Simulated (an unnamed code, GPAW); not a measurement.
# IrSI (model structure) sheet: optical absorption, part 2 of 2

Wanted: the polarisability per area and the absorbance of a IrSI (model structure) sheet. The cell was made here by substitution or stacking, whether or not such a phase is known. The cell is first relaxed with the unnamed code.

GPAW 26.7.0; DFT, RPBE, plane-wave PAW (GPAW data sets), scalar-relativistic, RPA, optical limit.

So far: Set-up; Relaxation.

## 3. Ground state

First the ground state: is it a metal or has it a gap?

This step: DFT, RPBE, plane-wave PAW (GPAW data sets), scalar-relativistic, ground state (GPAW 26.7.0).

The cell differs from the one that the last finished run ended in (c 29.319 → 18.662 Å).

File gs.py:

```python
from ase import Atoms
from ase.dft.bandgap import bandgap
from gpaw import GPAW, PW, FermiDirac

atoms = Atoms(['Ir', 'I', 'S'],
              cell=[[3.67694714, 0.00105400, 0.00000000],
                    [-1.83943525, 3.18377438, 0.00000000],
                    [0.00000000, 0.00000000, 18.66226539]],
              scaled_positions=[[0.00082451, 0.99917549, 0.51755302],
                                [0.33414068, 0.66585932, 0.42188470],
                                [0.66749878, 0.33250122, 0.57811530]],
              pbc=[True, True, False])
atoms.calc = GPAW(mode=PW(500), xc='RPBE', kpts={'size': (7, 7, 1), 'gamma': True},
                  occupations=FermiDirac(0.05), maxiter=150, txt='gs.txt')
print('energy (eV)', atoms.get_potential_energy())
print('Fermi level (eV)', atoms.calc.get_fermi_level())
print('valence electrons', atoms.calc.get_number_of_electrons())
print('gap (eV)', bandgap(atoms.calc, output=None)[0])
print('direct gap (eV)', bandgap(atoms.calc, direct=True, output=None)[0])
atoms.calc.write('gs.gpw')
```

On the command line:

```
$ OMP_NUM_THREADS=1 python gs.py
```

Numbers of over 12 decimals in the logs are rounded to 6 here.

What it wrote:

```text
__  _  _
 | _ |_)|_||  |
 |__||  | ||/\| - 26.7.0

Versions:
  Python: 3.12.14
  ASE:    3.29.0
  Numpy:  2.5.5
  Scipy:  1.18.1
  Libxc:  7.0.0

Input parameters:
  mode=PW(ecut=500.0),
  kpts=MonkhorstPack(size=(7, 7, 1), gamma=True),
  maxiter=150,
  occupations=Occupations(name='fermi-dirac', width=0.05, fixmagmom=False),
  xc=XC(name='RPBE')

Diagonalizing LCAO Hamiltonian
Converting LCAO to pw mode

         Ir     S

            I

Atoms  # Å, Bohr magnetons
|   | symbol |         x |        y |         z |    initial magnetic moments |
| 0 |     Ir | -1.834887 | 3.181150 |  9.658712 | ( 0.0000,  0.0000,  0.0000) |
| 1 |      I |  0.003813 | 2.120298 |  7.873324 | ( 0.0000,  0.0000,  0.0000) |
| 2 |      S |  1.842743 | 1.059312 | 10.788941 | ( 0.0000,  0.0000,  0.0000) |

Unit cell  # Å
| periodic |         x |        y |         z |   lengths |     angles |
|      yes |  3.676947 | 0.001054 |  0.000000 |  3.676947 |  90.000000 |
|      yes | -1.839435 | 3.183774 |  0.000000 |  3.676947 |  90.000000 |
|       no |  0.000000 | 0.000000 | 18.662265 | 18.662265 | 120.000880 |

Number of symmetries: 1
Symmetry operations  # r_c * U_cc + t_c -> r_c
|   | kind |            matrix            |
| 0 |  E   |  1, 0, 0,  0, 1, 0,  0, 0, 1 |

BZ-sampling:
  Number of BZ points: 49
  Number of IBZ points: 25

  Monkhorst-Pack size: [7, 7, 1]
  Monkhorst-Pack shift: [0, 0, 0]

K-points  # in reciprocal-cell coordinates
|     |                                coordinates |     weight |
|   0 | (  0.00000000,   0.00000000,   0.00000000) | 0.02040816 |
|   1 | (  0.00000000,   0.14285714,   0.00000000) | 0.04081633 |
|   2 | (  0.00000000,   0.28571429,   0.00000000) | 0.04081633 |
|   3 | (  0.00000000,   0.42857143,   0.00000000) | 0.04081633 |
|   4 | (  0.14285714,  -0.42857143,   0.00000000) | 0.04081633 |
|   5 | (  0.14285714,  -0.28571429,   0.00000000) | 0.04081633 |
|   6 | (  0.14285714,  -0.14285714,   0.00000000) | 0.04081633 |
|   7 | (  0.14285714,   0.00000000,   0.00000000) | 0.04081633 |
|   8 | (  0.14285714,   0.14285714,   0.00000000) | 0.04081633 |
|   9 | (  0.14285714,   0.28571429,   0.00000000) | 0.04081633 |
| ... |                                            |            |
|  24 | (  0.42857143,   0.42857143,   0.00000000) | 0.04081633 |

Plane wave coefficients: 5589
Cutoff: 500.0 eV

Spin-components: 1 (collinear spins)
Bands:           20
Projectors:      16
Spin-degeneracy: 2
Datatype:        complex128

Parallelization:
  kpt:    1
  domain: 1
  band:   1

Density:
  Valence electrons: 28.0
  Components: 1
  Grid points: [20 20 98]
  Charge: 0.0  # |e|

Potential:
  Grid points: [20 20 98]

species:
  Ir:
    name:    Iridium
    id:
    Z:       77.0
    valence: 15
    core:    62
    charge:  0.0  # [|e|]
    compensation charges:
      type: gauss
      rc: 0.40  # [Å]
      lmax: 2
    cutoffs:
      filter: 2.40  # [Å]
      core: 2.36  # [Å]
    projectors
    | kind |    occ | energy [eV] | rcut [Å] |
    |   6s |  2.000 |      -6.219 |    1.296 |
    |   5p |  6.000 |     -54.684 |    1.328 |
    |   6p |  0.000 |      -1.215 |    1.328 |
    |   5d |  7.000 |      -7.118 |    1.286 |
    |    s |        |      20.992 |    1.296 |
    |    d |        |      20.093 |    1.286 |

    Using partial waves for Ir as LCAO basis

  I:
    name:    Iodine
    id:
    Z:       53.0
    valence: 7
    core:    46
    charge:  0.0  # [|e|]
    compensation charges:
      type: gauss
      rc: 0.37  # [Å]
      lmax: 2
    cutoffs:
      filter: 2.06  # [Å]
      core: 2.90  # [Å]
    projectors
    | kind |    occ | energy [eV] | rcut [Å] |
    |   5s |  2.000 |     -17.323 |    1.164 |
    |   5p |  5.000 |      -7.053 |    1.164 |
    |    s |        |       9.889 |    1.164 |
    |    p |        |      20.158 |    1.164 |
    |    d |        |       0.000 |    1.164 |

    Using partial waves for I as LCAO basis

  S:
    name:    Sulfur
    id:
    Z:       16.0
    valence: 6
    core:    10
    charge:  0.0  # [|e|]
    compensation charges:
      type: gauss
      rc: 0.24  # [Å]
      lmax: 2
    cutoffs:
      filter: 1.77  # [Å]
      core: 1.66  # [Å]
    projectors
    | kind |    occ | energy [eV] | rcut [Å] |
    |   3s |  2.000 |     -17.247 |    0.974 |
    |   3p |  4.000 |      -6.991 |    0.979 |
    |    s |        |       9.964 |    0.974 |
    |    p |        |      20.220 |    0.979 |
    |    d |        |       0.000 |    0.900 |

    Using partial waves for S as LCAO basis

Reference energy: -688910.446287  # eV

eigensolver:
  PPCG
  Converge bands: occupied
  niter=2

density mixing:
  MSR1-Mixer
  Pratt-step length: 0.05
  Maximum mixing coefficient: 0.75
  Old densities: 10
  SVD Regularization: 0.005
  Good broyden scale: 1.0
  Trust region scale: 1.0
  Backstep threshold: 4.0
  History deletion threshold: 6.0
  Fourier metric: weight=20.0, sigma=0.015

occupation numbers:
  Fermi-Dirac:
    width: 0.0500  # eV

poisson solver:
  ecut: 4000.0  # eV

xc functional:
  name: RPBE with 2 nearest neighbor stencil

convergence criteria:
- Maximum [total energy] change in last 3 cyles: 0.0005 eV / valence electron
- Maximum integral of absolute [dens]ity change: 0.0001 electrons / valence electron
- Maximum integral of absolute [eigenst]ate change: 4e-08 eV^2 / valence electron
maximum number of iterations: 150

SCF iterations
|iter     |      energy | eigst |  dens |
|iter:   1||  -14.366700 | +0.20 |       |
|iter:   2||  -14.091426 | -1.22 | -1.18 |
|iter:   3||  -13.946876 | -1.89 | -1.30 |
|iter:   4||  -13.930615 | -2.26 | -1.49 |
|iter:   5||  -13.925641 | -2.50 | -1.84 |
|iter:   6||  -13.925734c| -3.45 | -2.47 |
|iter:   7||  -13.926018c| -3.87 | -2.77 |
|iter:   8||  -13.926022c| -4.56 | -3.27 |
|iter:   9||  -13.926024c| -5.02 | -3.78 |
|iter:  10||  -13.926024c| -5.66 | -4.48c|
|iter:  11||  -13.926025c| -6.10 | -4.86c|
|iter:  12||  -13.926025c| -6.70 | -5.49c|
|iter:  13||  -13.926025c| -7.19 | -5.93c|
|iter:  14||  -13.926025c| -7.62c| -6.39c|

Converged in 14 steps
Energy contributions relative to reference atoms: (reference = -688910.446287)

Energy contributions:
  Kinetic:          11.982997
  Coulomb:         -10.701022
  Zero:             -0.185270
  External:          0.000000
  Xc:              -15.022675
  Entropy:          -0.000110
  Spinorbit:         0.000000
  ----------------------------
  Free energy:     -13.926080
  Extrapolated:    -13.926025

dipole moment: (-21.330917, 12.307037, -0.140569)  # |e|*Ang

Fermi level: -0.632
Eigenvalues  # (at kpt = [0.000, 0.000, 0.000])
| band index |      eig [eV] | occ [0-2] |
|          0 |       -49.904 |     2.000 |
|        ... |               |           |
|          6 |        -5.994 |     2.000 |
|          7 |        -5.994 |     2.000 |
|          8 |        -4.059 |     2.000 |
|          9 |        -3.202 |     2.000 |
|         10 |        -3.201 |     2.000 |
|         11 |        -1.979 |     2.000 |
|         12 |        -1.979 |     2.000 |
|         13 |        -1.322 |     2.000 |
|         14 |         1.351 |     0.000 |
|         15 |         1.351 |     0.000 |
|         16 |         2.352 |     0.000 |
|         17 |         3.545 |     0.000 |
|         18 |         3.763 |     0.000 |
|         19 |         4.180 |     0.000 |

Gap: 0.769 eV
Transition (v -> c):
  (s=0, k=6, n=13, [0.14, -0.14, 0.00]) -> (s=0, k=16, n=14, [0.29, 0.29, 0.00])
Direct/indirect transitions are different
Direct gap: 1.326 eV
Transition at: (s=0, k=16, n=13, [0.29, 0.29, 0.00])
vacuum-level: 3.842  # V

--- standard output ---
energy (eV) -13.926025
Fermi level (eV) -0.631763
valence electrons 28.0
gap (eV) 0.768638
direct gap (eV) 1.326005
```

This step gave:

| Item | Value |
| --- | --- |
| energy | -13.93 eV |
| Fermi energy | -0.6318 eV |
| gap on the k-mesh | 0.7686 eV |
| direct gap on the mesh | 1.326 eV |
| electrons | 28 |

There is a gap, 0.77 eV on this mesh (points off the mesh can give less), so no carriers' term is needed.

## 4. Bands for the response

The response needs many more empty bands than the density does.

This step: DFT, RPBE, plane-wave PAW (GPAW data sets), scalar-relativistic, bands at fixed density (GPAW 26.7.0).

File nscf.py:

```python
from ase.dft.bandgap import bandgap
from gpaw import GPAW, FermiDirac

calc = GPAW('gs.gpw').fixed_density(kpts={'size': (18, 18, 1), 'gamma': True}, nbands=39, convergence={'bands': 33},
                                    occupations=FermiDirac(0.001), txt='nscf.txt')
print('gap (eV)', bandgap(calc, output=None)[0])
print('direct gap (eV)', bandgap(calc, direct=True, output=None)[0])
calc.write('full.gpw', mode='all')
```

On the command line:

```
$ OMP_NUM_THREADS=1 python nscf.py
```

What it wrote:

```text
Diagonalizing LCAO Hamiltonian
Converting LCAO to pw mode
convergence criteria:
- Maximum integral of absolute [eigenst]ate change: 4e-08 eV^2 / valence electron
maximum number of iterations: 150

SCF iterations
|iter     |      energy | eigst |  dens |
|iter:   1||             | +2.92 |       |
|iter:   2||             | +1.55 |       |
|iter:   3||             | +0.52 |       |
|iter:   4||             | -0.43 |       |
|iter:   5||             | -1.23 |       |
|iter:   6||             | -1.86 |       |
|iter:   7||             | -2.52 |       |
|iter:   8||             | -3.08 |       |
|iter:   9||             | -3.68 |       |
|iter:  10||             | -4.23 |       |
|iter:  11||             | -4.84 |       |
|iter:  12||             | -5.41 |       |
|iter:  13||             | -6.02 |       |
|iter:  14||             | -6.55 |       |
|iter:  15||             | -7.06 |       |
|iter:  16||             | -7.46c|       |
SCF steps: 16
  __  _  _
 | _ |_)|_||  |
 |__||  | ||/\| - 26.7.0

Versions:
  Python: 3.12.14
  ASE:    3.29.0
  Numpy:  2.5.5
  Scipy:  1.18.1
  Libxc:  7.0.0

Input parameters:
  mode=PW(ecut=500.0),
  convergence={'bands': 33},
  gpts=array([20, 20, 98]),
  kpts=MonkhorstPack(size=(18, 18, 1), gamma=True),
  maxiter=150,
  nbands=39,
  occupations=Occupations(name='fermi-dirac', width=0.001, fixmagmom=False),
  parallel={},
  xc=XC(name='RPBE')

--- standard output ---
gap (eV) 0.649091
direct gap (eV) 1.261008
```

Read-outs, printed or worked out from the files:

```
gap on the k-mesh      : 0.6491 eV
direct gap on the mesh : 1.261 eV
```

## 5. Dielectric function, RPA

Local fields let the induced charge screen the field inside the cell, which as a rule lowers ε, most along directions where the density is uneven.

This step: DFT, RPBE, plane-wave PAW (GPAW data sets), scalar-relativistic, RPA, optical limit (GPAW 26.7.0).

File df.py:

```python
from gpaw.response.df import DielectricFunction

df = DielectricFunction('full.gpw', frequencies={'type': 'nonlinear', 'domega0': 0.03, 'omega2': 8},
                        ecut=50,
                        eta=0.1,
                        nbands=33,
                        truncation='2D',
                        txt='df.txt')
for direction in ['x', 'y', 'z']:
    df.get_polarizability(xc='RPA', direction=direction, filename=f'df_{direction}.csv')
```

On the command line:

```
$ OMP_NUM_THREADS=1 python df.py
```

What it wrote:

```text
Using integrator: PointIntegrator
NonLinearFrequencyDescriptor(from 0.000 to 62.602 eV, 493 points)
Nonperiodic BCs:  [False False  True]
Using integrator: PointIntegrator
NonLinearFrequencyDescriptor(from 0.000 to 62.602 eV, 493 points)
Nonperiodic BCs:  [False False  True]

Calculating chi0 body with:
    Ground state adapter containing:
    Number of spins: 1
    Number of kpoints: 324
    Number of irreducible kpoints: 164
    Number of completely occupied states: 14
    Number of partially occupied states: 14

    Linear response parametrization:
    q_c: [0.0, 0.0, 0.0]
    Number of frequency points: 493
    Planewave cutoff: 50.0
    Number of bands: 33
    Number of planewaves: 177
    Broadening (eta): 0.1

Integrating chi0 body.

Symmetries of q_c:
    Direct symmetries (Uq -> q): 1
    Indirect symmetries (TUq -> q): 1
In total 2 allowed symmetries.

164 groups of equivalent kpoints. 49.382716% reduction.

Integral kind: spectral function

Calculating chi0 optical extensions with:
    Ground state adapter containing:
    Number of spins: 1
    Number of kpoints: 324
    Number of irreducible kpoints: 164
    Number of completely occupied states: 14
    Number of partially occupied states: 14

    Linear response parametrization:
    Number of frequency points: 493
    Planewave cutoff: 50.0
    Number of bands: 33
    Number of planewaves: 177
    Broadening (eta): 0.1
Integrating chi0 head and wings.

Symmetries of q_c:
    Direct symmetries (Uq -> q): 1
    Indirect symmetries (TUq -> q): 1
In total 2 allowed symmetries.

164 groups of equivalent kpoints. 49.382716% reduction.

Integral kind: spectral function wings
```

This step gave:

| Item | Value |
| --- | --- |
| static polarisability along x | 6.843 Å |

Some rows of df_x.csv (energy; Re and Im without local fields; Re and Im with them):

```text
0.000000, 7.404865, -0.000000, 6.842522, 0.000000
0.366838, 7.619242, 0.124309, 7.036379, 0.112282
0.747880, 8.453218, 0.358236, 7.787557, 0.321407
1.143969, 11.075436, 1.485309, 10.121630, 1.307146
1.556014, 7.190082, 11.455722, 7.405511, 10.386438
1.984998, 5.411241, 8.195219, 5.252359, 7.617352
2.431988, 0.722605, 6.440671, 0.534585, 6.195696
2.898142, -1.471661, 5.485100, -1.304049, 5.383645
3.384719, -0.852415, 3.016860, -0.968998, 3.054125
3.893091, 3.820518, 2.309047, 3.121757, 1.826412
4.424758, 1.125676, 4.627777, 1.089654, 4.129707
4.981356, 0.034270, 3.397458, 0.239272, 3.238254
5.564682, -0.186916, 3.278585, -0.071650, 3.302431
6.176709, 0.565812, 2.916423, 0.421009, 2.769131
6.819608, -0.594105, 2.375103, -0.714446, 2.306859
7.495775, -0.994876, 2.074698, -1.119402, 1.917498
8.207861, -0.346293, 1.922436, -0.457960, 1.639449
8.958808, -0.395982, 2.006662, -0.385912, 1.692690
9.751884, -0.460340, 2.303705, -0.365414, 1.769252
```

The absorbance of the free sheet, E ∥ x or y has structure finer than the step of the table below, so its rows give means over 0.25 eV, whole bins alone (the curve runs from 0 to 9.82 eV). Peaks (eV: height): 1.556: 9.30, 2.281: 10.5, 2.780: 11.3, 4.561: 11.8, 5.416: 11.0, 6.441: 12.4, 7.210: 11.6.

Sum at mesh points, not converged in k; values under the direct gap are tails of Lorentzian lines. The absorbance of the free sheet, E ∥ x or y by photon energy; means over each step:

| photon energy (eV) | absorbance of the free sheet, E ∥ x or y (%) |
| --- | --- |
| 0.25 | 0.0129 |
| 0.50 | 0.0554 |
| 0.75 | 0.161 |
| 1.00 | 0.479 |
| 1.25 | 2.19 |
| 1.50 | 7.66 |
| 1.75 | 7.77 |
| 2.00 | 9.08 |
| 2.25 | 10.3 |
| 2.50 | 8.62 |
| 2.75 | 10.4 |
| 3.00 | 7.63 |
| 3.25 | 7.02 |
| 3.50 | 4.22 |
| 3.75 | 2.95 |
| 4.00 | 7.77 |
| 4.25 | 10.8 |
| 4.50 | 11.1 |
| 4.75 | 9.81 |
| 5.00 | 9.10 |
| 5.25 | 9.68 |
| 5.50 | 10.6 |
| 5.75 | 9.50 |
| 6.00 | 8.85 |
| 6.25 | 10.7 |
| 6.50 | 12.1 |
| 6.75 | 10.0 |
| 7.00 | 9.78 |
| 7.25 | 11.0 |
| 7.50 | 8.43 |
| 7.75 | 7.96 |
| 8.00 | 7.67 |
| 8.25 | 7.91 |
| 8.50 | 8.18 |
| 8.75 | 8.76 |
| 9.00 | 8.91 |
| 9.25 | 8.86 |
| 9.50 | 9.38 |

The Im polarisability per area has structure finer than the step of the table below, so its rows give means over 0.25 eV, whole bins alone (the curve runs from 0 to 9.82 eV). Peaks (eV: height): E ∥ x or y 1.556: 10.4, 2.095: 8.60, 2.780: 7.20, 4.156: 4.68; E ∥ z 1.876: 0.0885, 7.267: 0.105, 8.578: 0.117, 9.218: 0.121.

Sum at mesh points, not converged in k; values under the direct gap are tails of Lorentzian lines. The Im polarisability per area by photon energy; means over each step:

| photon energy (eV) | E ∥ x or y (Å) | E ∥ z (Å) |
| --- | --- | --- |
| 0.25 | 0.0737 | 7.0e-4 |
| 0.50 | 0.169 | 0.00160 |
| 0.75 | 0.331 | 0.00317 |
| 1.00 | 0.742 | 0.00762 |
| 1.25 | 2.76 | 0.0311 |
| 1.50 | 8.69 | 0.0634 |
| 1.75 | 7.59 | 0.0802 |
| 2.00 | 7.86 | 0.0725 |
| 2.25 | 8.06 | 0.0492 |
| 2.50 | 5.95 | 0.0280 |
| 2.75 | 6.65 | 0.0247 |
| 3.00 | 4.36 | 0.0212 |
| 3.25 | 3.65 | 0.0178 |
| 3.50 | 1.99 | 0.0208 |
| 3.75 | 1.27 | 0.0145 |
| 4.00 | 3.33 | 0.0126 |
| 4.25 | 4.49 | 0.0141 |
| 4.50 | 4.37 | 0.0220 |
| 4.75 | 3.61 | 0.0352 |
| 5.00 | 3.15 | 0.0615 |
| 5.25 | 3.22 | 0.0630 |
| 5.50 | 3.41 | 0.0655 |
| 5.75 | 2.88 | 0.0703 |
| 6.00 | 2.55 | 0.0770 |
| 6.25 | 3.03 | 0.0723 |
| 6.50 | 3.35 | 0.0815 |
| 6.75 | 2.61 | 0.0905 |
| 7.00 | 2.44 | 0.0865 |
| 7.25 | 2.68 | 0.101 |
| 7.50 | 1.94 | 0.0906 |
| 7.75 | 1.75 | 0.0754 |
| 8.00 | 1.64 | 0.0638 |
| 8.25 | 1.64 | 0.0728 |
| 8.50 | 1.65 | 0.105 |
| 8.75 | 1.73 | 0.107 |
| 9.00 | 1.71 | 0.108 |
| 9.25 | 1.65 | 0.117 |
| 9.50 | 1.72 | 0.104 |

## 6. Summary of results

```json
{
 "static polarisability along x": "6.84 Å"
}
```

**Reading.** At this level (RPBE, RPA) the IrSI sheet has a static in-plane polarisability of 6.84 Å and absorbs 10.4 % of green light at normal incidence. On the mesh the gap is 0.65 eV and the least direct gap 1.26 eV, so on this mesh the band edges lie at different points. Excitons and phonon-assisted transitions are missing; RPBE gaps are as a rule too small, which pulls the onset down and the polarisability up. Spin-orbit coupling is left out although heavy atoms are present. The curves end at 10 eV, about where the summed bands run out. GPAW gives the polarisability directly, with the Coulomb interaction cut off across the sheet. In this version of GPAW the matrix elements of the optical limit are incomplete, which can lower ε − 1 by up to a tenth where first-row anions or d states rule, and shift it by more in d metals. The sum runs over mesh points 0.11 Å⁻¹ apart with no interpolation, so peaks are partly noise of the mesh; over so small a direct gap single mesh points weigh heavily, so ε∞, n and their changes from run to run can be far off. Besides steps told in other documents, this task had 2 runs with a known fault of program or setting; those not told in a step above aren't shown.

[Machine, clock and banner lines and Python warnings are left out of the logs.]

[Logs are printed without paths, hosts, clocks, repeated set-up lines and the standing remarks that a program may print on its own settings, such as how far it seeks lower states.]

[Hosts, paths, dates, database ids (printed as entryN), source tags and the programs' standing remarks are cut or masked in the printed files.]
